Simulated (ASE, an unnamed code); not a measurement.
# Localised basis functions on I-4 (COD entry) Al2CdS4, size series (168 atoms), part 2 of 2

Wanted: errors and times of a linear-scaling basis for I-4 (COD entry) Al2CdS4, size series (168 atoms). A setting counts as converged where the r.m.s. difference of forces stays under 1 % of the r.m.s. force.

unnamed code; Kohn-Sham DFT, LDA, PAW (set soft_2), plane waves.

The cell: 48 Al, 24 Cd and 96 S. Sampling is at Γ alone, for a cell whose shortest periodic width is 11 Å.

So far. Step 2 (Plane-wave single point): Mean Löwdin charges: Al +0.54, Cd +1.33, S -0.49 e (they miss 0.90 % of the electrons, so they add up to more than the cell's charge). The largest share in the top eV of filled states is S p (92 % of the projected weight), and in the lowest eV of empty states Al p (34 % of the projected weight).

## 3. Distances and neighbours

These statistics describe the geometry on which the runs were made.

Density 3.06 g/cm³, 22.82 Å³ an atom.

g(r), total and by pair (bins of 0.2 Å):

```
r (Å)  total   S-S  S-Al  S-Cd  Al-Al  Al-Cd  Cd-Cd
 2.00   0.08  0.00  0.23  0.00   0.00   0.00   0.00
 2.20   1.32  0.00  3.46  1.17   0.00   0.00   0.00
 2.40   3.46  0.00  6.79  7.63   0.00   0.00   0.00
 2.60   0.68  0.00  1.01  2.13   0.00   0.00   0.00
 2.80   0.01  0.00  0.04  0.00   0.00   0.00   0.00
 3.00   0.00  0.00  0.00  0.00   0.00   0.00   0.00
 3.20   0.00  0.00  0.00  0.00   0.00   0.00   0.00
 3.40   0.02  0.06  0.00  0.00   0.00   0.00   0.00
 3.60   1.02  2.22  0.00  0.00   1.90   1.71   0.00
 3.80   3.24  6.24  0.00  0.00   5.70   9.03   0.00
 4.00   1.92  4.05  0.08  0.04   1.17   5.70   0.00
 4.20   0.93  0.36  1.25  2.12   0.08   0.61   0.00
 4.40   1.50  0.00  3.28  2.67   0.00   0.00   0.00
 4.60   1.82  0.00  3.65  3.88   0.00   0.00   0.00
 4.80   0.51  0.01  1.14  0.82   0.00   0.00   0.00
 5.00   0.16  0.30  0.03  0.00   0.00   0.68   0.00
 5.20   0.39  0.78  0.00  0.00   0.10   1.52   0.00
 5.40   0.38  0.64  0.00  0.00   1.39   0.18   2.15
 5.60   0.90  1.33  0.38  0.33   2.19   0.00   5.27
 5.80   1.31  0.18  2.27  2.80   0.44   0.00   0.81
 6.00   1.02  0.00  2.14  1.97   0.00   0.00   0.00
 6.20   0.33  0.08  0.62  0.38   0.37   0.00   0.41
 6.40   0.96  1.71  0.07  0.00   3.08   0.06   5.92
 6.60   1.96  3.40  0.51  0.35   4.38   1.90   5.64
 6.80   1.98  3.03  0.84  0.95   3.51   3.34   0.12
 7.00   0.79  0.43  1.32  1.04   0.27   0.30   0.00
 7.20   0.96  0.00  1.92  1.99   0.03   0.00   0.00
 7.40   0.49  0.47  0.48  0.73   0.00   0.77   0.00
```

Bonds by pair of elements; cutoffs follow the first minimum of g(r), held within bounds set by covalent radii, and pairs that aren't listed don't count as bonded:

```
pair A-B  cutoff (Å)  bonds  mean length (Å)  spread (Å)  shortest (Å)  B about A  A about B
    S-Al        3.01    192             2.35       0.112          2.04          2          4
    S-Cd        2.98     96             2.42       0.093          2.23          1          4
```

How many atoms have how many bonded neighbours:

```
element  mean   3   4
     Al     4   0  48
     Cd     4   0  24
      S     3  96   0
```

Bond angles, per cent of each kind in bins of 5°:

```
angle (°)  S-Al-S  Al-S-Cd  S-Cd-S  Al-S-Al
   95–100     2.4      2.1     1.4      2.1
  100–105    20.5     24.0    12.5     21.9
  105–110    34.7     37.0    43.1     49.0
  110–115    28.1     27.1    31.9     19.8
  115–120    11.5      8.3    11.1      7.3
  120–125     2.4      1.6     0.0      0.0
  125–130     0.3      0.0     0.0      0.0
```

Bond angles (no mean is given where the spread exceeds 20°):

```
  angle  count  mean (°)  spread (°)
 S-Al-S    288       109         5.4
Al-S-Cd    192       108         4.9
 S-Cd-S    144       109         4.4
Al-S-Al     96       108           4
```

Rings of the network by King's shortest-path rule, up to 12 atoms, one path for each pair of neighbours; H, halogens, alkali and alkaline-earth atoms are left out, and the last column divides by all other atoms, bonded or not:

```
ring size (atoms)  rings  per network atom
                6     96             0.571
                8     48             0.286
```

First main peaks of g(r), for some of the pairs, lie near 3.79 Å (S-S), 2.33 Å (S-Al), 2.39 Å (S-Cd), 3.78 Å (Al-Al) and 3.86 Å (Al-Cd). With the cutoffs above, all Al atoms have 4, all Cd atoms have 4 and all S atoms have 3 bonded neighbours. The S-Al-S angle averages 109° with a spread of 5°. Rings of 6 atoms are the most common (67 % of those counted); sizes run from 6 to 8.

The surroundings of Al32, which bears the longest force, nearest first, numbered as they follow in the input and with coordinates relative to it.

```
 atom      x      y      z  distance (Å)  bonds  Löwdin charge (e)     Fx     Fy  Fz (eV/Å)
 Al32   0.00   0.00   0.00          0.00      4               0.54  -2.95   1.94       2.59
  S41   1.05  -1.35  -1.11          2.04      3              -0.46   2.20  -0.44      -2.69
  S39   1.17   1.40   1.47          2.34      3              -0.52  -1.26  -0.06       0.49
  S42  -1.44   1.47  -1.36          2.47      3              -0.50  -0.40  -1.07       0.19
  S40  -1.60  -1.22   1.45          2.48      3              -0.57   1.89  -0.31       0.02
Al113   2.50   0.24  -2.47          3.52      4               0.53   1.29  -1.51       0.73
 Al29  -2.97   0.03  -2.41          3.83      4               0.51   0.38   0.21       0.01
Cd118   2.69  -2.71   0.22          3.83      4               1.34  -0.89   0.19      -0.38
Cd160   2.74   2.77   0.28          3.91      4               1.32  -1.15   0.33       0.12
 Al30   0.06  -2.95   2.79          4.06      4               0.54  -2.45   2.37       0.89
 Al72  -0.20   2.91   2.84          4.07      4               0.53  -1.45  -2.23      -1.38
 Cd34  -3.04  -2.73   0.01          4.09      4               1.34   1.50  -0.37       1.72
 Cd76  -3.02   2.79   0.17          4.11      4               1.30   0.88   0.15      -0.69
  S35  -1.46  -1.32  -3.62          4.12      3              -0.48  -2.38  -1.14       0.50
  S36   1.20   1.53  -3.66          4.15      3              -0.44   0.79   1.26       0.18
```

The column of bonds counts only the pairs S-Al within 3.01 Å, S-Cd within 2.98 Å; other neighbours, such as metal atoms beside each other in a compound, aren't counted, and periodic images can show an atom twice.

## 4. Support functions medium

The cell is solved in localised support functions.

This step: Kohn-Sham DFT, LDA, PAW (set soft_2), localised support functions (medium) (unnamed code).

File input.yaml:

```yaml
crystal:
  lattice:
    - [11.128, 0.0, 0.0]
    - [0.0, 11.128, 0.0]
    - [0.0, 0.0, 30.96]
  atoms:
    [... the 168 atom lines of step 2 ...]
kpoints:
  mp_grid: { grid: [1, 1, 1] }
hamiltonian:
  xc: lda
scf:
  occupations: { method: fermi_dirac, width: 0.05 }
  eigensolver: { kind: { support_functions: { accuracy: medium } } }
  max_iter: 150
output:
  forces: true
  eigenvalues: true
```

Launch:

```bash
$ dft run input.yaml --threads 8 --pin off --max-ram 15872MiB --backend cpu --events-out ev --progress --plain --runs-dir out
```

The log of the run:

```text
Warning: scf.eigensolver.kind.support_functions: disabling space-group detection — the functions' gradient is summed over unrotated k-points, so no spatial operation reduces the k-mesh or symmetrises the density; time reversal is kept, so that k and −k are solved as one point where they differ and the mesh holds both, and exact exchange and, on two spinor components, a DFT+U term hold to it where the run has them: [...]
settings of this run that can trade accuracy for cost: scf.eigensolver.kind.support_functions [...]
[...]
Crystal: 168 atoms, lattice volume = 3833.851 Å³
Basis set: ecut = 420 eV, 74939 PW (Γ)
Bands: 720, of which v1, the nominal top of the filled ones, is band 600 counted from 1 (599 counted from 0)
Symmetry: 1 space group operations
k-points: 1
[...]
SCF iter   1: F=—  HF=-303024.140196 eV  |F-HF|=—  |Δ(HF+E_count)|=         —  Δρ=4.26e-2  dr2=7.71e1  ethr=1.00e-1
[...]
SCF iter  11: F=-303060.355254 eV  HF=-303060.355254 eV  |F-HF|=2.69e-7  |Δ(HF+E_count)|=   2.38e-6  Δρ=2.92e-6  dr2=6.02e-7  ethr=6.26e-10
SCF 1 converged in 11 iterations: F = -303060.414198 eV  dr2 = 6.02e-7
[...]
SCF converged after 11 iterations
Stability not checked: this state was not tested for a lower state beside it, because the mixer in use, unlike msr1, does not test its closes by its own steps (another_mixer; see scf.mixing.algorithm and scf.lower_state_search)
Free energy (F): -303060.414198 eV
[...]
Internal energy: -303060.414198 eV  (E = F + TS)
E sigma→0 (E₀):  -303060.414198 eV
Entropy (-TS):   -0.000000 eV (-0.000 meV/atom)
Fermi energy:    5.611019 eV
[...]
--- Forces (eV/Å), atoms counted from 1 ---
  atom   1  Al    -0.92850174    -0.60287024    -0.78989134
  atom   2  Al    -0.40868077    -0.06629408    -0.70670876
  atom   3  Al    -1.24979363     1.05221830     1.80711179
  atom   4  Al    -0.36864863     0.17621102     0.00627443
  atom   5  Cd     0.93628448    -0.61032204     0.94761633
  atom   6  Cd    -0.98541348    -0.18188649    -0.87530897
  atom   7  S     -2.08888811    -0.51844338     0.61525596
  atom   8  S      1.16578620    -0.08681259     0.95353819
  atom   9  S     -0.43454595     0.72321274     0.20767318
  atom  10  S      1.52368325    -1.85298129    -0.39578652
  atom  11  S     -0.47220586     0.26063887     0.56798766
  atom  12  S      2.37245956     0.62597628     1.66415812
  atom  13  S     -0.47151173     0.90624308    -0.72634676
  atom  14  S      0.47996217    -0.36688282     0.60806431
[...]
atom 167  S      0.16102862     0.17694018    -0.58352067
  atom 168  S     -0.42434911    -1.34996334    -2.18542130
  max |Σ_I F_I| component: 2.83e-3 eV/Å
--- Band table (eV) ---
[...]
```

Run time: 84 s. Hardware: 8 threads of Intel Xeon Platinum 8488C (Sapphire Rapids), shared host; peak memory 6.1 GiB.

The program notes that the band table was not solved further than the SCF left it and it switched symmetry off.

Keys that differ from the reference: support_functions.accuracy = "medium" and scf.max_iter = 150.

Forces differ from the reference by 0.29 meV/Å r.m.s., 0.027 % of their size, well within a tolerance of 1 %; the energy by -0.92 meV/atom. It took 84 s and 11 cycles; the reference's time can't be set against it, since the two runs asked for unlike analyses.

## 5. What each setting buys

Differences are against the plane-wave reference (Kohn-Sham DFT, LDA, PAW (set soft_2), plane waves), whose r.m.s. force component is 1.07 eV/Å. Energies are set beside the reference only for runs with its functional, potentials and electron count. Times are for 8 threads of Intel Xeon Platinum 8488C (Sapphire Rapids), shared host. The reference's time includes the DOS, the stress and grids, which some other runs skip.

```
                     run  Δ force, r.m.s. (meV/Å)  share of r.m.s. force (%)  Δ energy (meV/atom)  Δ gap (eV)  cycles  time  host memory (GiB)
               reference                        -                          -                    -           -       9  50 s                6.3
support functions medium                    0.286                     0.0267               -0.920     -5.0e-4      11  84 s                6.1
```

## 6. What came out

| Quantity | Value |
| --- | --- |
| free energy per atom | -1803.9301 eV/atom |
| density | 3.063 g/cm³ |
| pressure | -2.921 GPa |
| r.m.s. force component | 1.071 eV/Å |
| gap (highest filled to lowest empty level) | 1.832 eV |
| wall time of the 2 DFT runs | 2.2 min |

Against plane waves at 420 eV, the forces differ by 0.29 meV/Å (0.027 %) with support functions medium. At 168 atoms the run with support functions medium takes roughly 1.7 times the time of plane waves (whose run also made extra analyses, so the like-for-like ratio is larger), in 11 SCF cycles against 9. Differences between support functions and plane waves include what basis error the plane-wave run still has.

The highest filled and lowest empty levels differ by 1.83 eV at Γ alone; the mesh holds the band edges only if they fold onto it, so the gap at this level can be narrower or closed, while local or semilocal functionals tend to narrow gaps against experiment. With the cutoffs above, all Al atoms have 4, all Cd atoms have 4 and all S atoms have 3 bonded neighbours.

Caveats: The geometry starts from published positions, was displaced at random and isn't relaxed at this level: its force components are 1.1 eV/Å r.m.s. The pressure of -2.9 GPa belongs to a cell and atoms that aren't relaxed at this level.

[Logs are printed without paths, hosts, clocks, repeated set-up lines and the standing remarks that a program may print on its own settings, such as how far it seeks lower states.]

[Hosts, paths, dates, database ids (printed as entryN), source tags and the programs' standing remarks are cut or masked in the printed files.]
